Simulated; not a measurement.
# CeAl (Pm-3m): phonon inputs changed, part 2 of 2

Aim: a phonon run on CeAl (Pm-3m) at the usual settings, then tests of other inputs against it.

DFT PBEsol, scalar-relativistic, plane waves, PAW.

So far, highest frequency on the path or at a solved wavevector (cm⁻¹): step 3 (phonons on a q mesh) 250.

In doubt: a part-filled 4f shell, where there is one, can sit in one of many states, so energies may not be the lowest and differences between runs may mislead; derivatives with an open 4f shell can jump between states, which bears on forces and vibrations.

### 4. Test: a typed displacement of 0.3 Å

The change under test: a typed displacement of 0.3 Å. A short step drowns in force noise and a long one picks up anharmonic terms. Against the base run the input also has finite displacements, to which this key belongs, in place of linear response, in the unit cell and a cap on SCF iterations.

input.yaml reads:

```yaml
crystal:
  lattice:
    - [3.6242680739, 0.0, 0.0]
    - [0.0, 3.6242680739, 0.0]
    - [0.0, 0.0, 3.6242680739]
  atoms:
    - { symbol: Ce, position: [0.5, 0.5, 0.5], spin: 0.69 }
    - { symbol: Al, position: [0.0, 0.0, 0.0] }
kpoints:
  mp_grid: { grid: [12, 12, 12] }
hamiltonian:
  xc: pbesol
scf:
  occupations: { method: gaussian, width: 0.15 }
  max_iter: 50
output:
  eigenvalues: true
magnetization:
  spin_polarized: true
phonons:
  method: fd
  supercell: [1, 1, 1]
  amplitude: 0.3
```

Run with:

```console
> dft run input.yaml --threads 8 --pin off --max-ram 14336MiB --backend cpu --events-out ev --progress --plain --runs-dir out
```

Numbers of over 12 decimals in the logs are rounded to 6 here.

What it wrote:

```text
[...]
Crystal: 2 atoms, lattice volume = 47.606 Å³
Basis set: ecut = 420 eV, 925 PW (Γ), exchange–correlation on 50×50×50 points (8 copies of the dense FFT grid, shifted against one another)
Bands: 18, of which v1, the nominal top of the filled ones, is band 8 counted from 1 (7 counted from 0)
Symmetry: 48 space group operations
[...]
k-points: 84 of 1728
[...]
Starting moments: Σ|m| = 0.69 μB on 1 of 2 sites
[...]
SCF 1 converged in 14 iterations: F = -7009.761574 eV  dr2 = 2.40e-9
[...]
SCF iter   3: F=-7009.761574 eV  HF=-7009.761574 eV  |F-HF|=5.48e-10  |Δ(HF+E_count)|=  1.56e-10  Δρ=1.05e-6 (↑1.05e-6 ↓1.73e-7)  dr2=6.32e-10  dr2_m=8.73e-11  M=0.751 μB ∫|m|=0.753 μB  ethr=1.00e-12  ⟨swp⟩=2.4  Hψ=9730  notcnv=0
SCF 2 converged in 3 iterations: F = -7009.761574 eV  dr2 = 6.32e-10
Symmetry: 6 space group operations
k-points: 189 of 1728 (time reversal used)
[...]
SCF iter  12: F=-7009.568190 eV  HF=-7009.568190 eV  |F-HF|=1.46e-11  |Δ(HF+E_count)|=  3.37e-11  Δρ=3.46e-7 (↑3.46e-7 ↓1.10e-7)  dr2=3.19e-11  dr2_m=1.69e-11  M=0.779 μB ∫|m|=0.781 μB  ethr=1.00e-12  ⟨swp⟩=3.2  Hψ=21537  notcnv=0
SCF 3 converged in 12 iterations: F = -7009.568190 eV  dr2 = 3.19e-11
[...]
SCF iter  14: F=-7009.568190 eV  HF=-7009.568190 eV  |F-HF|=5.55e-11  |Δ(HF+E_count)|=  3.64e-12  Δρ=3.06e-7 (↑3.06e-7 ↓8.54e-8)  dr2=6.54e-11  dr2_m=7.64e-12  M=0.779 μB ∫|m|=0.781 μB  ethr=1.00e-12  ⟨swp⟩=4.0  Hψ=17013  notcnv=0
SCF 4 converged in 14 iterations: F = -7009.568190 eV  dr2 = 6.54e-11
the harmonic batch is solved at displacements of 0.01875 Å and a dr2 threshold of 1.0e-9 eV too, to whose constants those of the typed 0.3 Å and 1.0e-9 eV are held (scf.occupations.method, Limitations)
[...]
SCF iter   3: F=-7009.761574 eV  HF=-7009.761574 eV  |F-HF|=5.48e-10  |Δ(HF+E_count)|=  1.56e-10  Δρ=1.05e-6 (↑1.05e-6 ↓1.73e-7)  dr2=6.32e-10  dr2_m=8.73e-11  M=0.751 μB ∫|m|=0.753 μB  ethr=1.00e-12  ⟨swp⟩=2.4  Hψ=9730  notcnv=0
SCF 5 converged in 3 iterations: F = -7009.761574 eV  dr2 = 6.32e-10
[...]
SCF iter   9: F=-7009.760848 eV  HF=-7009.760848 eV  |F-HF|=1.55e-11  |Δ(HF+E_count)|=  2.01e-10  Δρ=2.25e-7 (↑2.25e-7 ↓1.48e-7)  dr2=1.38e-11  dr2_m=1.27e-11  M=0.751 μB ∫|m|=0.753 μB  ethr=1.00e-12  ⟨swp⟩=4.1  Hψ=17101  notcnv=0
SCF 6 converged in 9 iterations: F = -7009.760848 eV  dr2 = 1.38e-11
[...]
SCF iter   9: F=-7009.760848 eV  HF=-7009.760848 eV  |F-HF|=4.91e-11  |Δ(HF+E_count)|=  3.27e-11  Δρ=3.36e-7 (↑3.36e-7 ↓2.40e-7)  dr2=1.39e-11  dr2_m=3.13e-11  M=0.751 μB ∫|m|=0.753 μB  ethr=1.00e-12  ⟨swp⟩=3.9  Hψ=22453  notcnv=0
SCF 7 converged in 9 iterations: F = -7009.760848 eV  dr2 = 1.39e-11
WARN: the harmonic batch is taken at displacements of 0.01875 Å and a dr2 threshold of 1.0e-9 eV from here on, in place of the typed 0.3 Å and 1.0e-9 eV, a step that its levels, its solves or its constants may not bear out (scf.occupations.method, Limitations); of what is allowed (1 % of a squared frequency or a pattern's product, and what the solves leave) the two part by 7.99
[...]
SCF iter   3: F=-7009.761574 eV  HF=-7009.761574 eV  |F-HF|=5.44e-10  |Δ(HF+E_count)|=  1.56e-10  Δρ=1.05e-6 (↑1.05e-6 ↓1.73e-7)  dr2=6.32e-10  dr2_m=8.73e-11  M=0.751 μB ∫|m|=0.753 μB  ethr=1.00e-12  ⟨swp⟩=2.5  Hψ=9768  notcnv=0
SCF 8 converged in 3 iterations: F = -7009.761574 eV  dr2 = 6.32e-10
[...]
SCF iter   8: F=-7009.761392 eV  HF=-7009.761392 eV  |F-HF|=2.46e-11  |Δ(HF+E_count)|=  7.64e-11  Δρ=3.54e-7 (↑3.54e-7 ↓1.63e-7)  dr2=4.25e-11  dr2_m=1.37e-11  M=0.751 μB ∫|m|=0.753 μB  ethr=1.00e-12  ⟨swp⟩=4.1  Hψ=17552  notcnv=0
SCF 9 converged in 8 iterations: F = -7009.761392 eV  dr2 = 4.25e-11
[...]
SCF iter   8: F=-7009.761392 eV  HF=-7009.761392 eV  |F-HF|=3.73e-11  |Δ(HF+E_count)|=  1.20e-10  Δρ=3.26e-7 (↑3.26e-7 ↓2.43e-7)  dr2=2.90e-11  dr2_m=2.16e-11  M=0.751 μB ∫|m|=0.753 μB  ethr=1.00e-12  ⟨swp⟩=4.6  Hψ=18056  notcnv=0
SCF 10 converged in 8 iterations: F = -7009.761392 eV  dr2 = 2.90e-11
the harmonic batch is taken at displacements of 0.009375 Å and a dr2 threshold of 8.8e-10 eV from here on, in place of 0.01875 Å and 1.0e-9 eV, a step that its levels, its solves or its constants may not bear out (scf.occupations.method, Limitations); of what is allowed (1 % of a squared frequency or a pattern's product, and what the solves leave) the two part by 0.02
SCF converged after 3 iterations
Magnetization: 0.7514 μB (7.8757 up, 7.1243 down)
Absolute magnetization: 0.7533 μB (∫|ρ↑−ρ↓|, with the PAW one-centre terms)
[...]
Per-site moments (μB) at R_I (Å): [(0.630734, 1.294717), (0.022345, 1.294717)]
Free energy (F): -7009.761574 eV
[...]
Internal energy: -7009.690043 eV  (E = F + TS)
E sigma→0 (E₀):  -7009.725808 eV
Entropy (-TS):   -0.071531 eV (-35.765 meV/atom)
Fermi energy:    11.536692 eV
[...]
--- Band table (eV; the first three rows and the last of 168) ---
  k-point 0 ↑: bands = [... 4 lower, 4.4706, 10.2085, 10.2085, 11.6731, 11.6731, 11.6731, 11.8539, 11.8539, ... 6 higher]
  k-point 1 ↑: bands = [... 4 lower, 4.5938, 10.2557, 10.2729, 11.6302, 11.6766, 11.6766, 11.8472, 11.8576, ... 6 higher]
  k-point 2 ↑: bands = [... 4 lower, 4.9413, 10.3434, 10.3926, 11.5347, 11.6881, 11.6881, 11.8257, 11.8680, ... 6 higher]
  k-point 83 ↓: bands = [... 4 lower, 8.5203, 8.5203, 8.5203, 9.2818, 12.2306, 12.2306, 12.2306, 12.3838, ... 6 higher]
--- Phonons: 2 displaced members + reference (amplitude 0.009375 Å, Σ member SCF iterations 16) ---
  symmetry images taken by strict's conditions (phonons.symmetry_images: auto; settled by no image being taken that strict refuses)
  ASR residual: 3.988e-5 → 0.000e0 eV/Å²; symmetrization residual: 8.634e-5 eV/Å²
  largest component of a force at the reference: 3.5e-29 eV/Å
  ASR residual per site (eV/Å²): 3.99e-5 1.64e-6
  Γ frequencies (cm⁻¹): 0.00 0.00 0.00 222.85 222.85 222.85
[...]
zero-point energy: 0.053732 eV/cell   skipped modes (ω ≤ 0): 3   left out of the sums: 1.02e-4 of the cell's modes: C_V's classical limit lies that fraction below 3 k_B per atom; for a crystal, a wire or a layer, F and S can be off by more, and a phonons.interpolated_qmesh denser along its periods is the remedy for the sampling
```

The job ended after 22 s (8 threads of Intel Xeon Platinum 8488C (Sapphire Rapids), shared host; peak memory 0.82 GiB; 2.5 min of CPU time).

This step gave:

| Item | Value |
| --- | --- |
| site moments | 0.6307, 0.02234 μB |
| sum-rule residual before enforcement | 3.99e-5 eV/Å² |

Patterns of degenerate modes are one choice out of their space. The modes at Γ (shares of kinetic energy by element, %):

```
mode  frequency (cm⁻¹)  symmetry  Ce %  Al %
   1               0.0  acoustic    84    16
   2               0.0  acoustic    84    16
   3               0.0  acoustic    84    16
   4             222.8       T1u    16    84
   5             222.8       T1u    16    84
   6             222.8       T1u    16    84
```

With finite displacements and a typed displacement of 0.3 Å in place of linear response, the modes at Γ move by less than 0.1 cm⁻¹. The program judged the typed step too long and went on with 0.009375 Å, as its log says.

### 5. Test: Fermi-Dirac smearing 0.025 eV

The change under test: Fermi-Dirac smearing 0.025 eV. Smearing changes how the states near the Fermi level or the gap screen a displacement. Against the base run the input also has a 2×2×2 q mesh.

input.yaml, the sections that differ from step 4:

```yaml
scf:
  occupations: { method: fermi_dirac, width: 0.025 }
output:
  eigenvalues: true
  populations: true
phonons:
  method: dfpt
  qmesh: [2, 2, 2]
  temperatures: { t_max: 1000, t_step: 50 }
  qpath:
    path:
      - [[0.0, 0.0, 0.0], [0.0, 0.5, 0.0], [0.5, 0.5, 0.0], [0.0, 0.0, 0.0], [0.5, 0.5, 0.5], [0.0, 0.5, 0.0]]
      - [[0.5, 0.5, 0.5], [0.5, 0.5, 0.0]]
    npoints: 10
# crystal, kpoints, hamiltonian, magnetization: as in step 4
```

What it wrote:

```text
[...]
Crystal: 2 atoms, lattice volume = 47.606 Å³
Basis set: ecut = 420 eV, 925 PW (Γ), exchange–correlation on 50×50×50 points (8 copies of the dense FFT grid, shifted against one another)
Bands: 18, of which v1, the nominal top of the filled ones, is band 8 counted from 1 (7 counted from 0)
Symmetry: 48 space group operations
[...]
k-points: 84 of 1728
[...]
Starting moments: Σ|m| = 0.69 μB on 1 of 2 sites
[...]
SCF 1 converged in 13 iterations: F = -7009.731021 eV  dr2 = 7.38e-10
[...]
SCF iter   7: F=-7009.731021 eV  HF=-7009.731021 eV  |F-HF|=0.00e0  |Δ(HF+E_count)|=  2.73e-12  Δρ=2.18e-8 (↑2.18e-8 ↓1.13e-8)  dr2=3.98e-13  dr2_m=1.98e-14  M=0.756 μB ∫|m|=0.758 μB  ethr=1.00e-12  ⟨swp⟩=3.3  Hψ=9388  notcnv=0
SCF 2 converged in 7 iterations: F = -7009.731021 eV  dr2 = 3.98e-13
[...]
SCF iter   4: F=-7009.731021 eV  HF=-7009.731021 eV  |F-HF|=9.09e-13  |Δ(HF+E_count)|=  1.82e-12  Δρ=6.38e-8 (↑6.38e-8 ↓4.04e-8)  dr2=3.02e-12  dr2_m=1.73e-13  M=0.756 μB ∫|m|=0.758 μB  ethr=1.00e-12  ⟨swp⟩=2.3  Hψ=5269  notcnv=0
SCF 3 converged in 4 iterations: F = -7009.731021 eV  dr2 = 3.02e-12
[...]
SCF converged after 7 iterations
Magnetization: 0.7559 μB (7.8780 up, 7.1220 down)
Absolute magnetization: 0.7575 μB (∫|ρ↑−ρ↓|, with the PAW one-centre terms)
[...]
Per-site moments (μB) at R_I (Å): [(0.620934, 1.294717), (0.025034, 1.294717)]
Free energy (F): -7009.731021 eV
[...]
Internal energy: -7009.716403 eV  (E = F + TS)
E sigma→0 (E₀):  -7009.723712 eV
Entropy (-TS):   -0.014617 eV (-7.309 meV/atom)
Fermi energy:    11.545226 eV
[...]
--- Band table (eV; the first three rows and the last of 168) ---
  k-point 0 ↑: bands = [... 4 lower, 4.4677, 10.1979, 10.1979, 11.6452, 11.6452, 11.6452, 11.8225, 11.8225, ... 6 higher]
  k-point 1 ↑: bands = [... 4 lower, 4.5908, 10.2449, 10.2626, 11.6026, 11.6488, 11.6488, 11.8160, 11.8262, ... 6 higher]
  k-point 2 ↑: bands = [... 4 lower, 4.9382, 10.3344, 10.3815, 11.5076, 11.6607, 11.6607, 11.7951, 11.8368, ... 6 higher]
  k-point 83 ↓: bands = [... 4 lower, 8.5241, 8.5241, 8.5241, 9.2827, 12.1830, 12.1830, 12.1830, 12.3440, ... 6 higher]
[...]
ASR residual: 1.039e-3 → 0.000e0 eV/Å²; symmetrization residual: 5.450e-7 eV/Å²
  ASR residual per site (eV/Å²): 1.04e-3 1.36e-5
  Γ frequencies (cm⁻¹): 0.00 0.00 0.00 221.70 221.70 221.70
--- Phonons (arbitrary-q DFPT): 4 irreducible q on the 2×2×2 mesh ---
[...]
interpolated dispersion: 62 rows × 6 modes
[...]
--- Löwdin populations: 2 sites ---
  site symbol       q [e]    m [muB]
     0     Ce     12.0507     0.7371
     1     Al      2.8980     0.0182
  spilling = 0.003420 (of n_electrons = 15.000000)
```

Wall time 39 s (8 threads); peak memory 1.7 GiB; 4.5 min of CPU time.

Numbers from this step:

- magnetization: 0.7559 μB
- absolute magnetization: 0.7575 μB
- site moments: 0.6209, 0.02503 μB
- sum-rule residual before enforcement: 0.001039 eV/Å²
- lowest frequency on the path: -48.47 cm⁻¹
- highest frequency on the path or at a solved wavevector: 248.7 cm⁻¹
- highest optical mode at the zone centre (no LO-TO term): 221.7 cm⁻¹
- lowest optical zone-centre mode: 221.7 cm⁻¹
- lowest mode on the q mesh (acoustic modes at Γ apart): -48.47 cm⁻¹

Frequencies (cm⁻¹) solved at each irreducible wavevector; negative means imaginary. Frequencies by wavevector, by row:

```
q in reciprocal lattice units  star  mode 1  mode 2  mode 3  mode 4  mode 5  mode 6
                        0 0 0     1       0       0       0   221.7   221.7   221.7
                     0 0 -0.5     3    82.8    82.8   107.7   215.7   215.7   222.8
                  0 -0.5 -0.5     3   -48.5   -48.5    58.4   225.2   248.7   248.7
               -0.5 -0.5 -0.5     1   120.1   120.1   120.1   228.7   228.7   228.7
```

Patterns of degenerate modes are one choice out of their space. The modes at Γ (shares of kinetic energy by element, %):

```
mode  frequency (cm⁻¹)  symmetry  Ce %  Al %
   1               0.0  acoustic    84    16
   2               0.0  acoustic    84    16
   3               0.0  acoustic    84    16
   4             221.7       T1u    16    84
   5             221.7       T1u    16    84
   6             221.7       T1u    16    84
```

With Fermi-Dirac smearing 0.025 eV the modes at Γ move by up to 1.2 cm⁻¹.

### 6. Test: a typed displacement of 0.0005 Å

The change under test: a typed displacement of 0.0005 Å. A short step drowns in force noise and a long one picks up anharmonic terms. Against the base run the input also has finite displacements, to which this key belongs, in place of linear response, in a 2×2×2 supercell.

input.yaml, the sections that differ from step 5:

```yaml
scf:
  occupations: { method: gaussian, width: 0.15 }
output:
  eigenvalues: true
phonons:
  method: fd
  supercell: [2, 2, 2]
  temperatures: { t_max: 1000, t_step: 50 }
  qpath:
    path:
      - [[0.0, 0.0, 0.0], [0.0, 0.5, 0.0], [0.5, 0.5, 0.0], [0.0, 0.0, 0.0], [0.5, 0.5, 0.5], [0.0, 0.5, 0.0]]
      - [[0.5, 0.5, 0.5], [0.5, 0.5, 0.0]]
    npoints: 10
  amplitude: 0.0005
# crystal, kpoints, hamiltonian, magnetization: as in step 5
```

What it wrote:

```text
[...]
Crystal: 2 atoms, lattice volume = 47.606 Å³
Basis set: ecut = 420 eV, 925 PW (Γ), exchange–correlation on 50×50×50 points (8 copies of the dense FFT grid, shifted against one another)
Bands: 18, of which v1, the nominal top of the filled ones, is band 8 counted from 1 (7 counted from 0)
Symmetry: 48 space group operations
[...]
k-points: 84 of 1728
[...]
Starting moments: Σ|m| = 0.69 μB on 1 of 2 sites
[...]
SCF 1 converged in 14 iterations: F = -7009.761574 eV  dr2 = 2.40e-9
[...]
Crystal: 16 atoms, lattice volume = 380.847 Å³
Basis set: ecut = 420 eV, 7441 PW (Γ), exchange–correlation on 100×100×100 points (8 copies of the dense FFT grid, shifted against one another)
Bands: 135, of which v1, the nominal top of the filled ones, is band 60 counted from 1 (59 counted from 0)
Symmetry: 384 space group operations
k-points: 20 of 216
[...]
SCF iter   1: F=—  HF=-56078.092591 eV  |F-HF|=—  |Δ(HF+E_count)|=         —  Δρ=1.45e-8 (↑1.45e-8 ↓2.75e-9)  dr2=1.10e-12  dr2_m=1.28e-13  M=6.011 μB ∫|m|=6.026 μB  β_m=0.30  ethr=1.00e-12  ⟨swp⟩=3.0  Hψ=13580  notcnv=0  defer=2
[...]
spin=Collinear: Kerker preconditioning applied to the charge; magnetization (m = ρ↑ − ρ↓) channel mixes plain (no charge-response kernel on spin).
SCF iter   2: F=-56078.092591 eV  HF=-56078.092591 eV  |F-HF|=7.28e-12  |Δ(HF+E_count)|=  7.28e-12  Δρ=9.36e-9 (↑9.36e-9 ↓1.74e-9)  dr2=4.81e-13  dr2_m=5.33e-14  M=6.011 μB ∫|m|=6.026 μB  ethr=1.00e-12  ⟨swp⟩=4.6  Hψ=13571  notcnv=0
SCF 2 converged in 2 iterations: F = -56078.092591 eV  dr2 = 4.81e-13
[...]
SCF iter   2: F=-7009.761574 eV  HF=-7009.761574 eV  |F-HF|=6.73e-11  |Δ(HF+E_count)|=   1.75e-9  Δρ=3.02e-7 (↑3.02e-7 ↓6.71e-8)  dr2=6.57e-11  dr2_m=6.54e-12  M=0.751 μB ∫|m|=0.753 μB  ethr=1.00e-12  ⟨swp⟩=6.3  Hψ=10308  notcnv=0
SCF 3 converged in 2 iterations: F = -7009.761574 eV  dr2 = 6.57e-11
[...]
Symmetry: 6 space group operations
k-points: 32 of 216 (time reversal used)
[...]
SCF iter  24: F=-56078.092591 eV  HF=-56078.092591 eV  |F-HF|=7.28e-12  |Δ(HF+E_count)|=  3.64e-11  Δρ=2.04e-9 (↑2.04e-9 ↓2.16e-10)  dr2=2.83e-14  dr2_m=3.75e-15  M=6.011 μB ∫|m|=6.026 μB  ethr=1.00e-12  ⟨swp⟩=3.0  Hψ=15348  notcnv=0
SCF 4 converged in 24 iterations: F = -56078.092591 eV  dr2 = 2.83e-14
[...]
SCF iter  16: F=-56078.092591 eV  HF=-56078.092591 eV  |F-HF|=1.46e-11  |Δ(HF+E_count)|=  1.46e-11  Δρ=5.43e-9 (↑5.43e-9 ↓2.96e-9)  dr2=2.25e-13  dr2_m=1.89e-14  M=6.011 μB ∫|m|=6.026 μB  ethr=1.00e-12  ⟨swp⟩=3.0  Hψ=24092  notcnv=0
SCF 5 converged in 16 iterations: F = -56078.092591 eV  dr2 = 2.25e-13
SCF converged after 2 iterations
Magnetization: 6.0111 μB (63.0055 up, 56.9945 down)
Absolute magnetization: 6.0261 μB (∫|ρ↑−ρ↓|, with the PAW one-centre terms)
[...]
Per-site moments (μB) at R_I (Å): [(0.630728, 1.294717), (0.022346, 1.294717), (0.630728, 1.294717), (0.022346, 1.294717), (0.630728, 1.294717), (0.022346, 1.294717), (0.630728, 1.294717), (0.022346, 1.294717), (0.630728, 1.294717), (0.022346, 1.294717), (0.630728, 1.294717), (0.022346, 1.294717), (0.630728, 1.294717), (0.022346, 1.294717), (0.630728, 1.294717), (0.022346, 1.294717)]
Free energy (F): -56078.092591 eV
[...]
Internal energy: -56077.520348 eV  (E = F + TS)
E sigma→0 (E₀):  -56077.806470 eV
Entropy (-TS):   -0.572243 eV (-35.765 meV/atom)
Fermi energy:    11.536701 eV
[...]
--- Band table (eV; the first three rows and the last of 40) ---
  k-point 0 ↑: bands = [... 4 lower, -23.0162, -23.0162, -23.0162, -22.9422, -6.5649, -6.5649, -6.5649, -6.3761, ... 123 higher]
  k-point 1 ↑: bands = [... 4 lower, -23.0214, -23.0214, -23.0113, -22.9473, -6.5527, -6.5527, -6.5064, -6.3892, ... 123 higher]
  k-point 2 ↑: bands = [... 4 lower, -23.0355, -23.0355, -22.9979, -22.9609, -6.5191, -6.5191, -6.4247, -6.4247, ... 123 higher]
  k-point 19 ↓: bands = [... 4 lower, -22.7511, -22.7511, -22.7511, -22.7511, -5.7653, -5.7653, -5.7653, -5.7653, ... 123 higher]
[...]
ASR residual: 9.743e-5 → 0.000e0 eV/Å²; symmetrization residual: 1.009e-5 eV/Å²
  largest component of a force at the reference: 1.1e-28 eV/Å
  ASR residual per site (eV/Å²): 9.74e-5 3.48e-7
  Γ frequencies (cm⁻¹): 0.00 0.00 0.00 222.85 222.85 222.85
[...]
```

Run time: 93 s. Hardware: 8 threads; peak memory 4.5 GiB.

Numbers from this step:

- magnetization: 6.011 μB
- absolute magnetization: 6.026 μB
- atoms in the supercell: 16
- sum-rule residual before enforcement: 9.74e-5 eV/Å²
- lowest frequency on the path: -44.38 cm⁻¹
- highest frequency on the path or at a solved wavevector: 250 cm⁻¹
- highest optical mode at the zone centre (no LO-TO term): 222.8 cm⁻¹
- lowest optical zone-centre mode: 222.8 cm⁻¹

Patterns of degenerate modes are one choice out of their space. Modes at Γ, with each element's share of the kinetic energy:

```
mode  frequency (cm⁻¹)  symmetry  Ce %  Al %
   1               0.0  acoustic    84    16
   2               0.0  acoustic    84    16
   3               0.0  acoustic    84    16
   4             222.8       T1u    16    84
   5             222.8       T1u    16    84
   6             222.8       T1u    16    84
```

With finite displacements and a typed displacement of 0.0005 Å in place of linear response, the modes at Γ move by less than 0.1 cm⁻¹.

### 7. What came out

* highest optical mode at the zone centre (no LO-TO term), base: 223 cm⁻¹
* lowest optical zone-centre mode, base: 223 cm⁻¹
* highest optical mode at the zone centre (no LO-TO term), a typed displacement of 0.3 Å: 223 cm⁻¹
* lowest optical zone-centre mode, a typed displacement of 0.3 Å: 223 cm⁻¹
* highest optical mode at the zone centre (no LO-TO term), Fermi-Dirac smearing 0.025 eV: 222 cm⁻¹
* lowest optical zone-centre mode, Fermi-Dirac smearing 0.025 eV: 222 cm⁻¹
* highest optical mode at the zone centre (no LO-TO term), a typed displacement of 0.0005 Å: 223 cm⁻¹
* lowest optical zone-centre mode, a typed displacement of 0.0005 Å: 223 cm⁻¹

Of the tests that ran, the largest move (1.2 cm⁻¹) comes with Fermi-Dirac smearing 0.025 eV. With finite displacements and a typed displacement of 0.3 Å in place of linear response, the modes at Γ move by less than 0.1 cm⁻¹. The program judged the typed step too long and went on with 0.009375 Å, as its log says. With Fermi-Dirac smearing 0.025 eV the modes at Γ move by up to 1.2 cm⁻¹. With finite displacements and a typed displacement of 0.0005 Å in place of linear response, the modes at Γ move by less than 0.1 cm⁻¹. The base run itself has imaginary modes: it ran to its end, but the structure is not a minimum. The ferromagnetic order comes from parallel starting moments and need not be the ground state. With no gap, or one that is small against the smearing, the frequencies hang on the k mesh and the smearing, most of all near Kohn anomalies. The 4f shell is treated without a U, so valence and screening may be off. Spin-orbit coupling is left out, which can matter for the heavy elements here. These are harmonic frequencies at zero temperature: anharmonic shifts, linewidths and thermal expansion are left out.

[Logs are printed without paths, hosts, clocks, repeated set-up lines and the standing remarks that a program may print on its own settings, such as how far it seeks lower states.]

[Hosts, paths, dates, database ids (printed as entryN), source tags and the programs' standing remarks are cut or masked in the printed files.]
